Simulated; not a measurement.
# SrZrO3 (P4mm): converging the G0W0 gap, part 2 of 2

Wanted: a G0W0 gap for SrZrO3 (P4mm) that is converged in bands and cutoff, or an estimate of the limit.

G0W0 on LDA, plane waves, PAW; PAW set soft_1. Known limits of the many-body steps: not at the basis limit; no spin-orbit coupling; coarse k mesh.

So far. Step 4 (590 empty bands, screening to 230 eV): Against the run with 4×4×4 mesh, 274 empty bands, screening to 138 eV, PAW set soft_1 files, the gap moves by +0.09 eV.

**5. Changing the frequency model: 4×4×4 mesh, 274 empty bands, screening to 138 eV, plasmon pole, PAW set soft_1 files**

A plasmon pole stands in for the full frequency dependence of the screening; this run shows what that costs in accuracy. Bands and cutoff differ from the step before, so it is read against an earlier run that matches them.

Input file input.yaml:

```yaml
crystal:
  lattice:
    - [4.176861, 0.0, 0.0]
    - [0.0, 4.176861, 0.0]
    - [0.0, 0.0, 4.274988]
  atoms:
    - { symbol: Sr, position: [0.5, 0.5, 0.558984] }
    - { symbol: Zr, position: [0.0, 0.0, 0.004599] }
    - { symbol: O, position: [0.0, 0.0, 0.479002] }
    - { symbol: O, position: [0.5, 0.0, 0.950708] }
    - { symbol: O, position: [0.0, 0.5, 0.950708] }
kpoints:
  mp_grid: { grid: [4, 4, 4] }
hamiltonian:
  xc: lda
  pseudopotentials: { kind: paw, paw: { folder: soft_1 }, xc_functional: pbe }
scf:
  occupations: { method: fixed }
gw:
  n_empty_bands: 274
  ecut_chi: 138
  qp_bands: [v2, c2]
  qp_kpoints: band_edges
  screening: { model: godby_needs }
```

Started as:

```console
dft run input.yaml --threads 3 --pin off --max-ram 92160MiB --backend cuda --events-out ev --progress --plain --runs-dir out --devices 1 --max-vram 13GiB
```

Numbers of over 12 decimals in the logs are rounded to 6 here.

The log of the run:

```text
GPUs: using 1 of 1 available (devices: 1).
[...]
GPU FFT provider: cuFFT
GPU libraries: cuBLAS 13.8.2, cuFFT 12.4.0, cuSOLVER 12.3.4
Crystal: 5 atoms, lattice volume = 74.582 Å³
Basis set: ecut = 420 eV, 1407 PW (Γ)
Bands: 25, of which v1, the nominal top of the filled ones, is band 20 counted from 1 (19 counted from 0)
Symmetry: 8 space group operations
[...]
k-points: 18 of 64 (time reversal used)
[...]
1    22     12.6859   -11.2853    -4.8253   -17.5311  0.8164    14.1167    14.1064  root
[...]
17    19      7.9710   -25.3463     4.4129   -20.4852  0.7680     7.5215     7.5228  root
    17    20      7.9710   -25.3463     4.4129   -20.4852  0.7680     7.5215     7.5228  root
    17    21     14.0868    -8.1417    -4.5579   -14.0400  0.8344    15.4367    15.4272  root
    17    22     14.0868    -8.1417    -4.5579   -14.0400  0.8344    15.4367    15.4272  root
[key lines of the parts left out:]
SCF converged after 8 iterations
Free energy (F): -9196.697716 eV
Fermi energy:    7.982274 eV
```

Run time: 27 s. Hardware: 1 × NVIDIA H100 80GB HBM3 (shared by 6 runs) with 3 threads of AMD EPYC 7R13 (Zen 3), shared host; peak memory 1.6 GiB; 37 s of CPU time.

This step gave:

- bands summed: 294
- plasmon-pole fit frequency: 27.19 eV
- RPA ε∞ on this mesh (eigenvalues): 4.396, 4.405, 4.405
- plane waves in the screening matrix: 257
- G0W0 gap on the mesh: 4.962 eV
- k of the valence top: 0, -0.5, -0.5
- k of the conduction bottom: 0, 0, 0
- starting gap on the mesh: 3.220 eV
- least direct G0W0 gap on the computed points: 5.356 eV

Against the run with 4×4×4 mesh, 274 empty bands, screening to 138 eV, PAW set soft_1 files, the gap moves by −0.02 eV.

**6. Changing the files: 4×4×4 mesh, 274 empty bands, screening to 138 eV, hard PAW files**

Other atomic data (hard PAW) test the pseudisation: the cutoff goes from 420 to 930 eV, with the same valence electrons.

This step: G0W0 on LDA, plane waves, PAW.

Edit input.yaml of step 5 so:

```diff
@@ -15,3 +15,3 @@
   xc: lda
-  pseudopotentials: { kind: paw, paw: { folder: soft_1 }, xc_functional: pbe }
+  pseudopotentials: { kind: paw, source: dft }
 scf:
@@ -23,2 +23,2 @@
   qp_kpoints: band_edges
-  screening: { model: godby_needs }
+  screening: { model: contour_deformation }
```

The log of the run:

```text
GPUs: using 1 of 1 available (devices: 1).
[...]
GPU FFT provider: cuFFT
GPU libraries: cuBLAS 13.8.2, cuFFT 12.4.0, cuSOLVER 12.3.4
Crystal: 5 atoms, lattice volume = 74.582 Å³
Basis set: ecut = 930 eV, 4817 PW (Γ)
Bands: 25, of which v1, the nominal top of the filled ones, is band 20 counted from 1 (19 counted from 0)
Symmetry: 8 space group operations
[...]
k-points: 18 of 64 (time reversal used)
[...]
1    22     12.6741   -11.2882    -4.9363   -17.5353  0.7882    14.0073    13.9849  root
[...]
17    19      7.9625   -25.3460     4.3173   -20.4862  0.7411     7.4158     7.4200  root
    17    20      7.9625   -25.3460     4.3173   -20.4862  0.7411     7.4158     7.4200  root
    17    21     14.0765    -8.1269    -4.6118   -14.0240  0.8107    15.3823    15.3618  root
    17    22     14.0765    -8.1269    -4.6118   -14.0240  0.8107    15.3823    15.3618  root
[key lines of the parts left out:]
SCF converged after 8 iterations
Free energy (F): -9197.819556 eV
Fermi energy:    7.974179 eV
```

It took 45 s on 1 × NVIDIA H100 80GB HBM3 (shared by 6 runs) with 3 threads; peak memory 1.8 GiB; 72 s of CPU time.

This step gave:

* bands summed: 294
* RPA ε∞ on this mesh (eigenvalues): 4.398, 4.407, 4.407
* plane waves in the screening matrix: 257
* G0W0 gap on the mesh: 4.995 eV
* k of the valence top: 0, -0.5, -0.5
* k of the conduction bottom: 0, 0, 0
* starting gap on the mesh: 3.212 eV
* least direct G0W0 gap on the computed points: 5.394 eV

Against the run with 4×4×4 mesh, 274 empty bands, screening to 138 eV, PAW set soft_1 files, the gap moves by +0.011 eV.

**7. Convergence and cost**

Times are wall times on 1 × NVIDIA H100 80GB HBM3 (shared by 6 runs) with 3 threads of AMD EPYC 7R13 (Zen 3), shared host, good to a factor of about two.

```csv
mesh,files,frequency,bands summed,cutoff (eV),start (eV),G0W0 (eV),time,host memory (GiB)
4×4×4,PAW set soft_1,contour deformation,117,69,3.220,4.958,18 s,1.1
4×4×4,PAW set soft_1,contour deformation,294,138,3.220,4.984,29 s,1.4
4×4×4,PAW set soft_1,contour deformation,610,230,3.220,5.071,57 s,2.5
4×4×4,PAW set soft_1,plasmon pole,294,138,3.220,4.962,27 s,1.6
4×4×4,hard PAW,contour deformation,294,138,3.212,4.995,45 s,1.8
```

The parts of the quasiparticle energy at the two band edges (eV; QP = start + Σx + Σc − Vxc):

| run | edge | start | Σx | Σc | Vxc | Z | QP |
| --- | --- | --- | --- | --- | --- | --- | --- |
| 117 bands | valence top | 7.98 | -25.34 | 4.65 | -20.48 | 0.75 | 7.77 |
| 117 bands | conduction bottom | 11.20 | -9.52 | -4.63 | -15.68 | 0.81 | 12.73 |
| 294 bands | valence top | 7.98 | -25.34 | 4.34 | -20.48 | 0.74 | 7.46 |
| 294 bands | conduction bottom | 11.20 | -9.52 | -4.91 | -15.68 | 0.81 | 12.45 |
| 610 bands | valence top | 7.98 | -25.34 | 4.13 | -20.48 | 0.74 | 7.26 |
| 610 bands | conduction bottom | 11.20 | -9.52 | -5.03 | -15.68 | 0.81 | 12.33 |

**8. Outcome**

```yaml
117_bands_69_ev: 4.958 eV
294_bands_138_ev: 4.984 eV
610_bands_230_ev: 5.071 eV
estimated_limit_in_bands_and_cutoff: 5.15 eV
mesh_and_start: 4×4×4, LDA
```

What this shows: A line in one over the bands through the two highest rungs gives 5.15 eV, +0.08 eV from the top rung; the pair below gives 5.00 eV, so the estimate is still climbing. The rungs stand 0.19 eV (117 bands), 0.17 eV (294 bands) and 0.08 eV (610 bands) from it. From 117 to 610 bands the gap moves by +0.11 eV while the time grows 3.2-fold. Σc changes by −0.51 eV at the valence top and −0.40 eV at the conduction bottom, so the levels themselves move more than the gap between them. The plasmon-pole model gives −0.02 eV against contour deformation, 1 % of the correction, and saved no time in this program. Hard PAW files move the gap by +0.01 eV at equal bands and cutoff, −0.01 eV of it in the start. The 4×4×4 mesh is coarse for this cell (its supercell is 17 Å along the shortest edge). The RPA ε∞ on it, from the LDA start, is 4.38 and 4.39; such meshes misread the long-range screening, most where the gap is narrow. The many-body steps are scalar-relativistic: spin-orbit coupling is not in them.

[Paths, hosts, dates, memory and timing lines, banners, echoed tables and standing remarks are left out of the program output.]

[Logs are printed without paths, hosts, clocks, repeated set-up lines and the standing remarks that a program may print on its own settings, such as how far it seeks lower states.]

[Runs of the session that timed out or met a known fault of the program may be left out.]

[Cells called generated may have been cut or substituted from an entry of the Crystallography Open Database or the Materials Project.]

[Hosts, paths, dates, database ids (printed as entryN), source tags and the programs' standing remarks are cut or masked in the printed files.]
